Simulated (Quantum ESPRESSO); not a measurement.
# Strain and the band edges of CaC2

Aim: how do the band edges of CaC2 move and split under small strains? The cell was relaxed beforehand at this level; its volume lies 4.2 % under that of the starting entry.

Calculated with Quantum ESPRESSO 7.5; DFT PBEsol, scalar-relativistic, plane waves, PseudoDojo stringent norm-conserving pseudopotentials.

### 1. The starting structure

Symmetry: Immm, No. 71, orthorhombic system. Conventional cell: a = 3.731 Å, b = 4.846 Å, c = 5.261 Å, α = 90.00°, β = 90.00°, γ = 90.00°. Ca has 8 C at 2.59 to 2.70 Å nearest. Nearest to C lie 1 C at 1.26 Å and 4 Ca at 2.59 to 2.70 Å. Farther neighbours are not listed.

### 2. Ground state

The self-consistent density of the unstrained cell, on which its band runs build.

Input file scf.in:

```
&CONTROL
  calculation = 'scf'
  prefix      = 'x'
  outdir      = './tmp'
  pseudo_dir  = './pseudo'
  tprnfor     = .true.
  tstress     = .true.
/
&SYSTEM
  ibrav       = 0
  nat         = 3
  ntyp        = 2
  ecutwfc     = 82.0
  occupations = 'fixed'
  nbnd        = 11
/
&ELECTRONS
  conv_thr         = 1.0d-12
  mixing_beta      = 0.7
  electron_maxstep = 100
/
ATOMIC_SPECIES
 Ca     40.0780  Ca.upf
 C      12.0110  C.upf
CELL_PARAMETERS angstrom
    -1.865517651    2.422785114    2.630573866
     1.865517651   -2.422785114    2.630573866
     1.865517651    2.422785114   -2.630573866
ATOMIC_POSITIONS crystal
 Ca     0.000000000   0.000000000   0.000000000
 C      0.370160565   0.500000000   0.870160565
 C      0.629839435   0.500000000   0.129839435
K_POINTS automatic
 8 8 8 0 0 0
```

The run is started by

```console
> OMP_NUM_THREADS=1 mpirun -n 4 pw.x -nk 4 -in scf.in > scf.out
```

The program printed:

```text
Program PWSCF v.7.5

     This program is part of the open-source Quantum ESPRESSO suite
     for quantum simulation of materials; please cite
         "P. Giannozzi et al., J. Phys.:Condens. Matter 21 395502 (2009);
         "P. Giannozzi et al., J. Phys.:Condens. Matter 29 465901 (2017);
         "P. Giannozzi et al., J. Chem. Phys. 152 154105 (2020);
     in publications or presentations arising from this work. More details at

     Message from routine setup:
[...]
Total force =     0.000024     Total SCF correction =     0.000000

     Computing stress (Cartesian axis) and pressure

          total   stress  (Ry/bohr**3)                   (kbar)     P=       -0.23
  -0.00000149  -0.00000000  -0.00000000           -0.22       -0.00       -0.00
  -0.00000000  -0.00000161  -0.00000000           -0.00       -0.24       -0.00
  -0.00000000  -0.00000000  -0.00000155           -0.00       -0.00       -0.23

     Writing all to output data dir ./tmp/x.save/ :
     XML data file, charge density, pseudopotentials, collected wavefunctions

   JOB DONE.
[key lines of the parts left out:]
!    total energy              =    -101.28932228 Ry
convergence has been achieved in  12 iterations
```

Wall time 32 s (4 MPI ranks of Arm Neoverse V1, shared host); peak memory 0.09 GiB.

This step gave:

| Property | Result |
| --- | --- |
| free energy | -1378.1114 eV |
| energy per atom | -459.3705 eV |
| volume per atom | 15.85 Å³ |
| pressure | -0.02300 GPa |
| gap on the ground-state mesh | 2.142 eV |

At this level the gap is 2.14 eV on the k-mesh of the self-consistent run, which can miss the band edges.

### 3. Effective masses

The curvature is taken from levels at small steps around each extremum, in 13 directions and at two step lengths.

Input file bands.in:

```
&CONTROL
  verbosity = 'high'
  calculation = 'bands'
  prefix      = 'x'
  outdir      = './tmp'
  pseudo_dir  = './pseudo'
/
&SYSTEM
  nbnd = 18
  ibrav       = 0
  nat         = 3
  ntyp        = 2
  ecutwfc     = 82.0
  occupations = 'fixed'
/
&ELECTRONS
  diago_full_acc = .true.
  diago_thr_init = 1.0d-9
  conv_thr         = 1.0d-12
  mixing_beta      = 0.7
  electron_maxstep = 100
/
ATOMIC_SPECIES
 Ca     40.0780  Ca.upf
 C      12.0110  C.upf
CELL_PARAMETERS angstrom
    -1.865517651    2.422785114    2.630573866
     1.865517651   -2.422785114    2.630573866
     1.865517651    2.422785114   -2.630573866
ATOMIC_POSITIONS crystal
 Ca     0.000000000   0.000000000   0.000000000
 C      0.370160565   0.500000000   0.870160565
 C      0.629839435   0.500000000   0.129839435
K_POINTS crystal
 212
   0.000000000  0.000000000  0.000000000 1
  -0.002375251  0.002375251  0.002375251 1
   0.003084786 -0.003084786  0.003084786 1
   0.003349351  0.003349351 -0.003349351 1
   0.000501717 -0.000501717  0.003860829 1
  -0.003860829  0.003860829 -0.000501717 1
   0.000688793  0.004047905 -0.000688793 1
  -0.004047905 -0.000688793  0.004047905 1
      [... 204 more points cut here ...]
```

The run is started by

```console
> OMP_NUM_THREADS=1 mpirun -n 4 pw.x -nk 4 -in bands.in > bands.out
```

The program printed:

```text
[banner, memory and clock lines left out]
Program PWSCF v.7.5

     Atomic positions and unit cell read from directory:
     ./tmp/x.save/

     Message from routine setup:
     using ibrav=0 with symmetry is DISCOURAGED, use correct ibrav instead

     G-vector sticks info

     bravais-lattice index     =            0
     lattice parameter (alat)  =       7.6224  a.u.
     unit-cell volume          =     320.9382 (a.u.)^3
     number of atoms/cell      =            3
     number of atomic types    =            2
     number of electrons       =        18.00
[...]
-33.7096 -14.8129 -14.8066 -14.6856  -7.8313   2.2546   2.2943   4.0306
[...]
15.6856  15.6978

          k = 0.0000 0.0051 0.0000 (  3965 PWs)   bands (ev):

[...]
15.6853  15.6978

          k =-0.0000 0.0000 0.0051 (  3969 PWs)   bands (ev):

[...]
15.6862  15.6976

     [... levels at further points cut ...]
          k = 0.0111-0.0111-0.0111 (  3974 PWs)   bands (ev):

   -33.7096 -14.8130 -14.8068 -14.6858  -7.8302   2.1932   2.3539   4.0274
     4.2780   6.7337   8.0934  10.2372  10.5236  11.2133  13.7673  14.8680
    15.6784  15.7069

     XML data file, pseudopotentials, collected wavefunctions
```

Elapsed: 52 s, on 4 MPI ranks; peak memory 0.08 GiB; 3.4 min of CPU time.

This step gave:

```
gap                             : 2.130 eV
least direct gap at the extrema : 2.447 eV
```

Principal masses from central differences at 0.008 and 0.03 1/Å; none where several bands meet, where no mass tensor could be fitted or where the gap at the point is too small for a parabola; 0.04 and 0.08 1/Å away from Γ, extrapolated to zero step, since the plane-wave count jumps with k. Band extrema:

| band | point | k1 | k2 | k3 | valleys in the zone | degeneracy | E - E_VBM (eV) | direct gap there (eV) | m1 (m_e) | m2 (m_e) | m3 (m_e) | DOS mass of one valley (m_e) | conductivity mass (m_e) | non-parabolicity (1/eV) |
| --- | --- | --- | --- | --- | --- | --- | --- | --- | --- | --- | --- | --- | --- | --- |
| conduction | Γ | 0 | 0 | 0 | 1 | 1 | 2.13 | 2.447 | 0.385 | 0.571 | 1.35 | 0.666 | 0.589 | - |
| conduction | T | 0 | 0 | -0.5 | 2 | 1 | 2.417 | 3.217 | 0.376 | 0.392 | 2.61 | 0.727 | 0.536 | - |
| valence | Γ-Y_0 0.57 | 0.2653 | -0.2653 | 0.2653 | 2 | 1 | 0 | 4.23 | 0.519 | 1.8 | 2.63 | 1.35 | 1.05 | - |
| valence | Γ | 0 | 0 | 0 | 1 | 1 | -0.3169 | 2.447 | 0.884 | 1.64 | 2.02 | 1.43 | 1.34 | - |

The refined gap is 2.130 eV, 12 meV under the value on the ground-state mesh, which misses an extremum.

### 4. Ground state of the strained cell: uniform, +1 %

Uniform scaling of the cell gives the volume potentials and the stiffness against it.

The cell differs from the one that the last finished run ended in (a 4.034 → 4.074 Å, b 4.034 → 4.074 Å, c 4.034 → 4.074 Å).

Input file relax.in:

```
&CONTROL
  calculation   = 'relax'
  prefix        = 'x'
  outdir        = './tmp'
  pseudo_dir    = './pseudo'
  tprnfor       = .true.
  tstress       = .true.
  forc_conv_thr = 1.5d-04
  etot_conv_thr = 1.0d-06
  nstep         = 40
/
&SYSTEM
  ibrav       = 0
  nat         = 3
  ntyp        = 2
  ecutwfc     = 82.0
  occupations = 'fixed'
  nbnd        = 11
/
&ELECTRONS
  conv_thr         = 1.0d-10
  mixing_beta      = 0.7
  electron_maxstep = 100
/
&IONS
/
ATOMIC_SPECIES
 Ca     40.0780  Ca.upf
 C      12.0110  C.upf
CELL_PARAMETERS angstrom
    -1.884172828    2.447012965    2.656879605
     1.884172828   -2.447012965    2.656879605
     1.884172828    2.447012965   -2.656879605
ATOMIC_POSITIONS crystal
 Ca     0.000000000   0.000000000   0.000000000
 C      0.370160565   0.500000000   0.870160565
 C      0.629839435   0.500000000   0.129839435
K_POINTS automatic
 6 6 6 0 0 0
```

The run is started by

```console
> OMP_NUM_THREADS=1 mpirun -n 4 pw.x -nk 4 -in relax.in > relax.out
```

The program printed:

```text
[banner, memory and clock lines left out]
Program PWSCF v.7.5

     Message from routine setup:
     using ibrav=0 with symmetry is DISCOURAGED, use correct ibrav instead

     G-vector sticks info

     bravais-lattice index     =            0
     lattice parameter (alat)  =       7.6986  a.u.
     unit-cell volume          =     330.6629 (a.u.)^3
     number of atoms/cell      =            3
     number of atomic types    =            2
     number of electrons       =        18.00
[...]
bfgs converged in   4 scf cycles and   2 bfgs steps
     (criteria: energy <  1.0E-06 Ry, force <  1.5E-04 Ry/Bohr)

     End of BFGS Geometry Optimization

     Final energy             =    -101.2887330762 Ry

     File ./tmp/x.bfgs deleted, as requested
Begin final coordinates

ATOMIC_POSITIONS (crystal)
[...]
C                0.3712728666        0.5000000000        0.8712728666
C                0.6287271334        0.5000000000        0.1287271334
End final coordinates

     XML data file, charge density, pseudopotentials, collected wavefunctions
[key lines of the parts left out:]
!    total energy              =    -101.28873308 Ry
convergence has been achieved in   5 iterations
```

Run time: 45 s. Hardware: 4 MPI ranks; peak memory 0.15 GiB; 3 min of CPU time.

Relaxation path:

| step | energy less that of the first step (eV) | largest force (eV/Å) |
| --- | --- | --- |
| 1 | 0.0000 | 0.8159 |
| 2 | 0.0164 | 1.8822 |
| 3 | -0.0045 | 0.0290 |
| 4 | -0.0045 | 0.0010 |

Final coordinates:

```
Ca C
1.0
    -1.88417    2.44701    2.65688
     1.88417   -2.44701    2.65688
     1.88417    2.44701   -2.65688
Ca C
1 2
Cartesian
  0.0000 0.0000 0.0000
  1.8842 1.8170 0.0000
  0.0000 0.6300 2.6569
```

The relaxation ends 1.5 meV an atom lower, with a largest force of 9.8e-4 eV/Å.

### 5. Strained cell: uniform, +1 %

The levels at the band extrema in this cell.

Input file bands.in:

```
&CONTROL
  verbosity = 'high'
  calculation   = 'bands'
  prefix        = 'x'
  outdir        = './tmp'
  pseudo_dir    = './pseudo'
/
&SYSTEM
  nbnd = 15
  ibrav       = 0
  nat         = 3
  ntyp        = 2
  ecutwfc     = 82.0
  occupations = 'fixed'
/
&ELECTRONS
  diago_full_acc = .true.
  diago_thr_init = 1.0d-9
  conv_thr         = 1.0d-10
  mixing_beta      = 0.7
  electron_maxstep = 100
/
ATOMIC_SPECIES
 Ca     40.0780  Ca.upf
 C      12.0110  C.upf
CELL_PARAMETERS angstrom
    -1.884172828    2.447012965    2.656879605
     1.884172828   -2.447012965    2.656879605
     1.884172828    2.447012965   -2.656879605
ATOMIC_POSITIONS crystal
 Ca     0.000000000   0.000000000   0.000000000
 C      0.371272867   0.500000000   0.871272867
 C      0.628727133   0.500000000   0.128727133
K_POINTS crystal
 4
   0.000000000  0.000000000  0.000000000 1
   0.500000000  0.500000000  0.000000000 1
   0.000000000  0.000000000  0.500000000 1
  -0.265336933  0.265336933 -0.265336933 1
```

The run is started by

```console
> OMP_NUM_THREADS=1 mpirun -n 4 pw.x -nk 4 -in bands.in > bands.out
```

The program printed:

```text
[banner, memory and clock lines left out]
Program PWSCF v.7.5

     Atomic positions and unit cell read from directory:
     ./tmp/x.save/

     Message from routine setup:
     using ibrav=0 with symmetry is DISCOURAGED, use correct ibrav instead

     G-vector sticks info

     bravais-lattice index     =            0
     lattice parameter (alat)  =       7.6986  a.u.
     unit-cell volume          =     330.6629 (a.u.)^3
     number of atoms/cell      =            3
     number of atomic types    =            2
     number of electrons       =        18.00
[...]
k = 0.5405 0.4162 0.7667 (  4136 PWs)   bands (ev):

   -34.0942 -15.2759 -15.2325 -15.1945  -7.7065   0.8367   2.8702   3.1370
     3.5656   6.8102   8.0902  11.3533  11.3767  12.0549  13.2992

          k = 0.5405 0.4162 0.0000 (  4136 PWs)   bands (ev):

   -34.0942 -15.2759 -15.2325 -15.1945  -7.7065   0.8367   2.8702   3.1370
     3.5656   6.8102   8.0902  11.3533  11.3767  12.0549  13.2992

          k =-0.0000-0.4417 0.0000 (  4137 PWs)   bands (ev):

   -34.1021 -15.2667 -15.2496 -15.1048  -7.7561   0.2160   2.6386   3.3443
     4.3137   8.5503   9.4671  10.6973  10.9134  11.3296  12.0405

     XML data file, pseudopotentials, collected wavefunctions
```

Run time: 2 s. Hardware: 4 MPI ranks; peak memory 0.15 GiB.

From the highest filled level of the list; bands 1 to 9 are filled. Levels at the listed points:

| k1 | k2 | k3 | band 7 (eV) | band 8 (eV) | band 9 (eV) | band 10 (eV) | band 11 (eV) | band 12 (eV) |
| --- | --- | --- | --- | --- | --- | --- | --- | --- |
| 0 | 0 | 0 | -2.276 | -0.5609 | -0.2976 | 2.218 | 3.541 | 5.579 |
| 0.5 | 0.5 | 0 | -1.444 | -1.177 | -0.7481 | 2.497 | 3.776 | 7.04 |
| 0 | 0 | 0.5 | -1.444 | -1.177 | -0.7481 | 2.497 | 3.776 | 7.04 |
| -0.2653 | 0.2653 | -0.2653 | -1.675 | -0.9694 | 0 | 4.237 | 5.153 | 6.384 |

### 6. Ground state of the strained cell: uniform, -1 %

The same strain reversed: the difference of the two runs gives the linear term.

The cell differs from the one that the last finished run ended in (a 4.074 → 3.993 Å, b 4.074 → 3.993 Å, c 4.074 → 3.993 Å).

Edit relax.in of step 4 so:

```diff
@@ -30,5 +30,5 @@
 CELL_PARAMETERS angstrom
-    -1.884172828    2.447012965    2.656879605
-     1.884172828   -2.447012965    2.656879605
-     1.884172828    2.447012965   -2.656879605
+    -1.846862474    2.398557263    2.604268127
+     1.846862474   -2.398557263    2.604268127
+     1.846862474    2.398557263   -2.604268127
 ATOMIC_POSITIONS crystal
```

The run is started by

```console
> OMP_NUM_THREADS=1 mpirun -n 4 pw.x -nk 4 -in relax.in > relax.out
```

The program printed:

```text
[banner, memory and clock lines left out]
Program PWSCF v.7.5

     Message from routine setup:
     using ibrav=0 with symmetry is DISCOURAGED, use correct ibrav instead

     G-vector sticks info

     bravais-lattice index     =            0
     lattice parameter (alat)  =       7.5462  a.u.
     unit-cell volume          =     311.4060 (a.u.)^3
     number of atoms/cell      =            3
     number of atomic types    =            2
     number of electrons       =        18.00
[...]
bfgs converged in   4 scf cycles and   2 bfgs steps
     (criteria: energy <  1.0E-06 Ry, force <  1.5E-04 Ry/Bohr)

     End of BFGS Geometry Optimization

     Final energy             =    -101.2886479056 Ry

     File ./tmp/x.bfgs deleted, as requested
Begin final coordinates

ATOMIC_POSITIONS (crystal)
[...]
C                0.3690398349        0.5000000000        0.8690398349
C                0.6309601651        0.5000000000        0.1309601651
End final coordinates

     XML data file, charge density, pseudopotentials, collected wavefunctions
[key lines of the parts left out:]
!    total energy              =    -101.28864791 Ry
convergence has been achieved in   6 iterations
```

Wall time 43 s (4 MPI ranks); peak memory 0.15 GiB.

Relaxation path:

| step | energy less that of the first step (eV) | largest force (eV/Å) |
| --- | --- | --- |
| 1 | 0.0000 | 0.8767 |
| 2 | 0.0195 | 1.8614 |
| 3 | -0.0047 | 0.0330 |
| 4 | -0.0047 | 0.0011 |

Final coordinates:

```xyz
3
Lattice="-1.8469 2.3986 2.6043 1.8469 -2.3986 2.6043 1.8469 2.3986 -2.6043" Properties=species:S:1:pos:R:3 pbc="T T T"
Ca    0.0000    0.0000    0.0000
C     1.8469    1.7703    0.0000
C     0.0000    0.6282    2.6043
```

The relaxation ends 1.6 meV an atom lower, with a largest force of 0.0011 eV/Å.

### 7. Strained cell: uniform, -1 %

Edit bands.in of step 5 so:

```diff
@@ -26,9 +26,9 @@
 CELL_PARAMETERS angstrom
-    -1.884172828    2.447012965    2.656879605
-     1.884172828   -2.447012965    2.656879605
-     1.884172828    2.447012965   -2.656879605
+    -1.846862474    2.398557263    2.604268127
+     1.846862474   -2.398557263    2.604268127
+     1.846862474    2.398557263   -2.604268127
 ATOMIC_POSITIONS crystal
  Ca     0.000000000   0.000000000   0.000000000
- C      0.371272867   0.500000000   0.871272867
- C      0.628727133   0.500000000   0.128727133
+ C      0.369039835   0.500000000   0.869039835
+ C      0.630960165   0.500000000   0.130960165
 K_POINTS crystal
```

The run is started by

```console
> OMP_NUM_THREADS=1 mpirun -n 4 pw.x -nk 4 -in bands.in > bands.out
```

The program printed:

```text
[banner, memory and clock lines left out]
Program PWSCF v.7.5

     Atomic positions and unit cell read from directory:
     ./tmp/x.save/

     Message from routine setup:
     using ibrav=0 with symmetry is DISCOURAGED, use correct ibrav instead

     G-vector sticks info

     bravais-lattice index     =            0
     lattice parameter (alat)  =       7.5462  a.u.
     unit-cell volume          =     311.4060 (a.u.)^3
     number of atoms/cell      =            3
     number of atomic types    =            2
     number of electrons       =        18.00
[...]
k = 0.5405 0.4162 0.7667 (  3928 PWs)   bands (ev):

   -33.2782 -14.5139 -14.4491 -14.4055  -7.2621   1.3280   3.3628   3.6647
     4.0393   7.2246   8.6578  12.1790  12.2042  12.9237  14.3438

          k = 0.5405 0.4162 0.0000 (  3928 PWs)   bands (ev):

   -33.2782 -14.5139 -14.4491 -14.4055  -7.2621   1.3280   3.3628   3.6647
     4.0393   7.2246   8.6578  12.1790  12.2042  12.9237  14.3438

          k = 0.0000-0.4417-0.0000 (  3911 PWs)   bands (ev):

   -33.2888 -14.4985 -14.4714 -14.2975  -7.3067   0.6396   3.1137   3.8093
     4.8945   9.1149  10.1366  11.3325  11.6659  12.1776  12.9388

     XML data file, pseudopotentials, collected wavefunctions
```

Run time: 2 s. Hardware: 4 MPI ranks; peak memory 0.15 GiB.

From the highest filled level of the list; bands 1 to 9 are filled. Levels at the listed points:

| k1 | k2 | k3 | band 7 (eV) | band 8 (eV) | band 9 (eV) | band 10 (eV) | band 11 (eV) | band 12 (eV) |
| --- | --- | --- | --- | --- | --- | --- | --- | --- |
| 0 | 0 | 0 | -2.295 | -0.5732 | -0.3381 | 2.036 | 3.435 | 5.694 |
| 0.5 | 0.5 | 0 | -1.532 | -1.23 | -0.8553 | 2.33 | 3.763 | 7.284 |
| 0 | 0 | 0.5 | -1.532 | -1.23 | -0.8553 | 2.33 | 3.763 | 7.284 |
| -0.2653 | 0.2653 | -0.2653 | -1.781 | -1.085 | 0 | 4.22 | 5.242 | 6.438 |

### 8. Ground state of the strained cell: along x, +1 %

A stretch along x gives the potentials and stresses for that axis.

The cell differs from the one that the last finished run ended in (a 3.993 → 4.042 Å, b 3.993 → 4.042 Å, c 3.993 → 4.042 Å, α 124.9 → 124.4°, γ 98.6 → 98.8°).

Edit relax.in of step 6 so:

```diff
@@ -30,5 +30,5 @@
 CELL_PARAMETERS angstrom
-    -1.846862474    2.398557263    2.604268127
-     1.846862474   -2.398557263    2.604268127
-     1.846862474    2.398557263   -2.604268127
+    -1.884172828    2.422785114    2.630573866
+     1.884172828   -2.422785114    2.630573866
+     1.884172828    2.422785114   -2.630573866
 ATOMIC_POSITIONS crystal
```

The run is started by

```console
> OMP_NUM_THREADS=1 mpirun -n 4 pw.x -nk 4 -in relax.in > relax.out
```

The program printed:

```text
[banner, memory and clock lines left out]
Program PWSCF v.7.5

     Message from routine setup:
     using ibrav=0 with symmetry is DISCOURAGED, use correct ibrav instead

     G-vector sticks info

     bravais-lattice index     =            0
     lattice parameter (alat)  =       7.6388  a.u.
     unit-cell volume          =     324.1475 (a.u.)^3
     number of atoms/cell      =            3
     number of atomic types    =            2
     number of electrons       =        18.00
[...]
bfgs converged in   4 scf cycles and   2 bfgs steps
     (criteria: energy <  1.0E-06 Ry, force <  1.5E-04 Ry/Bohr)

     End of BFGS Geometry Optimization

     Final energy             =    -101.2892081803 Ry

     File ./tmp/x.bfgs deleted, as requested
Begin final coordinates

ATOMIC_POSITIONS (crystal)
[...]
C                0.3700961809        0.5000000000        0.8700961809
C                0.6299038191        0.5000000000        0.1299038191
End final coordinates

     XML data file, charge density, pseudopotentials, collected wavefunctions
[key lines of the parts left out:]
!    total energy              =    -101.28920818 Ry
convergence has been achieved in   3 iterations
```

Run time: 37 s. Hardware: 4 MPI ranks; peak memory 0.15 GiB; 2.5 min of CPU time.

No atom moved by 0.005 Å in the relaxation.

[end of part 1 of 3]

[Launcher and loader lines and one remark on files are left out of these logs.]

[Logs are printed without paths, hosts, clocks, repeated set-up lines and the standing remarks that a program may print on its own settings, such as how far it seeks lower states.]

[Hosts, paths, dates, database ids (printed as entryN), source tags and the programs' standing remarks are cut or masked in the printed files.]
